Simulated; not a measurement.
# I_F (−1) in a 54-atom cell of LiF (Fm-3m), part 3 of 3

How does the lattice of LiF (Fm-3m) respond to I_F at charge −1, and which states lie at the filling edge? The model is a cell of 54 host atoms with 1 F taken out and 1 I put in.

Plane-wave PAW DFT, PBEsol and HSE06; relaxation and single points of a defect supercell at fixed charge in a uniform background.

So far. Step 4 (Single point on the relaxed structure): Under HSE06 at the zone centre alone, the highest filled state is spin up, spread over 52 of 54 atoms, and the lowest empty one, 0.55 eV above it, is spin down, spread over 53 of 54 atoms.

### 4. Single point on the relaxed structure (continued)

Level of this step: plane-wave PAW DFT, HSE06; single point of a supercell at fixed charge in a uniform background; PAW set soft_1.

Valence density in the ac plane at fractional y = 0.500, through the centre, with atoms of F and I within 0.45 Å of it. It is the smooth field of the valence electrons, not physical close to the nuclei.

Values in e/Å³, 13 rows by 16 columns, each cell a mean:
```
 0  1  1  0  0  0  1  1  1  0  0  0  1  0  0  0
 0  3  9  3  0  0  1  7  7  1  0  0  4  7  2  0
 0  1  4  4  1  0  0  2  5  2  0  0  2  7  4  0
 0  0  0  0  0  0  0  0  0  0  0  0  0  1  1  0
 0  0  0  0  0  0  1  1  0  0  0  0  0  0  0  0
 0  3  4  1  0  0  2  6  4  1  0  0  2  4  1  0
 0  2  9  5  0  0  1  8 12  4  0  0  2  9  6  1
 0  0  1  1  0  0  0  1  4  2  1  0  0  1  2  1
 0  0  0  0  0  0  0  0  0  0  0  0  0  0  0  0
 0  1  2  1  0  0  0  1  0  0  0  0  1  1  0  0
 0  2  9  6  1  0  1  5  7  1  0  0  3  8  3  0
 0  0  2  4  1  0  0  2  7  3  0  0  1  5  5  1
 0  0  0  0  0  0  0  0  0  1  0  0  0  0  1  0
```
Columns run along a (8.5 Å), rows up along c (8.5 Å). Atoms in or near the plane, at fractional coordinates: F at (0.17, 0.17), F at (0.15, 0.51), F at (0.15, 0.85), F at (0.51, 0.15), I at (0.50, 0.50), F at (0.49, 0.85), F at (0.85, 0.15), F at (0.85, 0.49), F at (0.83, 0.83).

### 5. Single point

The energy is taken again at one point at (¼, ¼, ¼), on the same structure.

The sampling is now one point at (¼, ¼, ¼).

The input, qm1_M1.hybq/input.yaml:

```yaml
crystal:
  checkpoint: "../qm1_M1.hrelax.run"
  host: checkpoint
total_charge: -1
basis:
  ecutwfc: 420
  xc_grid: 2
hamiltonian:
  xc: hse06
  pseudopotentials: { kind: paw, paw: { folder: soft_1 } }
kpoints:
  mp_grid: { grid: [1, 1, 1], shift: [0.25, 0.25, 0.25] }
magnetization:
  spin_polarized: true
  initial_magnetization: 1
  spin_locking: { lock_magnetization: hard }
scf:
  occupations: { method: fermi_dirac, width: 0.01 }
  max_iter: 100
output:
  forces: true
  charged_corrections:
    epsilon: 2.09
    static_epsilon: 9.46
    defect_position: [0.5, 0.5, 0.5]
  eigenvalues: true
checkpoint:
  read: "../qm1_M1.hrelax.run"
  write: "../qm1_M1.hybq.run"
  compress: false
  write_wavefunctions: false
  write_every: 100000
```

Run with:

```sh
$ dft run input.yaml --threads 8 --pin off --max-ram 18841MiB --backend cpu --events-out ev --progress --plain --runs-dir out
```

Numbers of over 12 decimals in the logs are rounded to 6 here.

Log:

```text
[...]
Warning: kpoints.mp_grid.shift: disabling space-group detection — at a shift other than 0 and half a step a hybrid functional's run that is held to the crystal's symmetry can end above its lowest state, and by default nothing tells of it, so the full k-mesh [...]
[...]
Crystal: 54 atoms, lattice volume = 434.138 Å³
Basis set: ecut = 420 eV, 8441 PW (Γ), exchange–correlation on 120×120×120 points (8 copies of the dense FFT grid, shifted against one another)
Bands: 195, of which v1, the nominal top of the filled ones, is band 141 counted from 1 (140 counted from 0)
Symmetry: 1 space group operations
k-points: 1
[...]
Frozen-core exchange: fock
[...]
--- Forces (eV/Å), atoms counted from 1 ---
  atom   1  Li     0.00008719     0.00009531     0.00003709
  atom   2  F      0.00279533     0.00215912     0.00328982
  [... 13 atoms left out ...]
  atom  16  F      0.00905984    -0.00707907    -0.00018421
  [... 11 atoms left out ...]
  atom  28  I     -0.00149109     0.00028011    -0.00203086
  atom  29  Li     0.00046644     0.00056288    -0.01127300
  [... 2 atoms left out ...]
  atom  32  F      0.00121454    -0.00699733     0.00907511
  atom  33  Li    -0.00248620    -0.00784737    -0.00222898
  [... 1 atom left out ...]
  atom  35  Li     0.01096214    -0.00093586     0.00152912
  [... 8 atoms left out ...]
  atom  44  F     -0.00624540    -0.00047808     0.00975839
  atom  45  Li    -0.00953217     0.00152635    -0.00236400
  [... 1 atom left out ...]
  atom  47  Li     0.00209849     0.00675036     0.00192528
  [... 3 atoms left out ...]
  atom  51  Li    -0.00024413    -0.00005414     0.01378585
  [... 3 atoms left out ...]
  max |Σ_I F_I| component: 2.45e-6 eV/Å
[...]
E_corr1          = +1.314032  (monopole, q²α_M/2εL)
[...]
--- Band table (eV) ---
[...]
[key lines of the parts left out:]
Magnetization: 1.0000 μB (141.0000 up, 140.0000 down)
Free energy (F): -34126.316639 eV
Fermi energy:    11.861248 (↑ 12.077169, ↓ 7.768336) eV
```

The job ended after 1.8 min (8 threads of Arm Neoverse V1, shared host; peak memory 2 GiB).

Under HSE06 at one point at (¼, ¼, ¼) the largest force component on this structure is 0.02 eV/Å. Filled and empty levels lie 0.55 eV apart.

The largest moments in the atoms' spheres: I28 0.01, Li17 0.01, Li9 0.01, Li15 0.01, Li11 0.01, Li39 0.01 μB.

From the caveats of place-levels on the HSE06 run of this state at one point at (¼, ¼, ¼), each cut to its opening words:

- charge −1 (1 μB): how wide its charge is, is not read beside other atoms or cores, and a band state would take no correction
- charge −1 (1 μB): a band-filling correction moves a carrier to the host's band edge, which changes its energy by -0.197 eV
- charge −1 (1 μB): its alignment with the host at atomic sites is doubtful: the cell is too small to show whether the defect's potential has decayed: take a larger one
- charge −1 (1 μB): flagged: gap may close across zone
- charge −1 (1 μB): flagged: stability check not made

### 6. What came out

| Item | Value |
| --- | --- |
| charge | −1 |
| total moment | 1.00 μB, locked in the input |
| energy gained in the first finished relaxation of this state as set up | 5.25 eV, from the randomly displaced start |
| largest displacement from the ideal sites (HSE06) | 0.42 Å, counted against the far atoms |
| neighbours of I28 (HSE06) | Li 2.36, Li 2.36, Li 2.36, Li 2.36, Li 2.36, Li 2.36 Å |
| move of I28 off its site | 0.00 Å |
| highest filled state at the first k-point | spin up, spread over 52 of 54 atoms |
| lowest empty state at the first k-point | 0.55 eV above it, spin down, spread over 53 of 54 atoms |
| largest moment in an atom's sphere | 0.01 μB on Li9, 3.5 Å from the centre; 7 or more others come within a tenth of that |
| largest moment in an atom's sphere | 0.01 μB on I28, 0.0 Å from the centre; 7 or more others come within a tenth of that |

**Reading.** At charge −1 the cell relaxes by 5.25 eV from its start (a figure that depends in part on that start) in its first finished relaxation; after the last one (HSE06) atoms stand up to 0.42 Å from the ideal sites; at the first k-point the highest filled state is spread over 52 of 54 atoms and the lowest empty one lies 0.55 eV above it. place-levels (HSE06) holds charge −1 at 1 μB, and puts (0/−1) at 11.63 eV (with band filling) above the valence top, with a gap of 11.55 eV. The energy fell by 5.255 eV from the randomly displaced start; against the sites as typed, Li29 ends farthest off, by 0.39 Å. Under HSE06, first to last step the energy falls by 0.015 eV; the largest move, 0.07 Å, is that of Li33 and 1 other atom alike. Under HSE06 the spin or a carrier reads as spread out; as far as it is, those hyperfine couplings shrink as the cell grows and aren't those of a centre alone. Under HSE06 at one point at (¼, ¼, ¼), the place-levels run that reads this state adds a band-filling term of -0.20 eV, which it does where it finds carriers beyond a band edge of the host. What this leaves open: one k-point off the zone centre stands for the whole zone; the images are only 8.5 Å apart; spin–orbit coupling, which can matter with heavy atoms, is left out.

[Logs are printed without paths, hosts, clocks, repeated set-up lines and the standing remarks that a program may print on its own settings, such as how far it seeks lower states.]

[Hosts, paths, dates, database ids (printed as entryN), source tags and the programs' standing remarks are cut or masked in the printed files.]

[A defect's name tells the site on which it was built; relaxed atoms can leave that site.]

[For some hosts the program warned that the k-mesh of the response run may be too coarse for force constants and the static dielectric constant; such warnings are not shown here.]
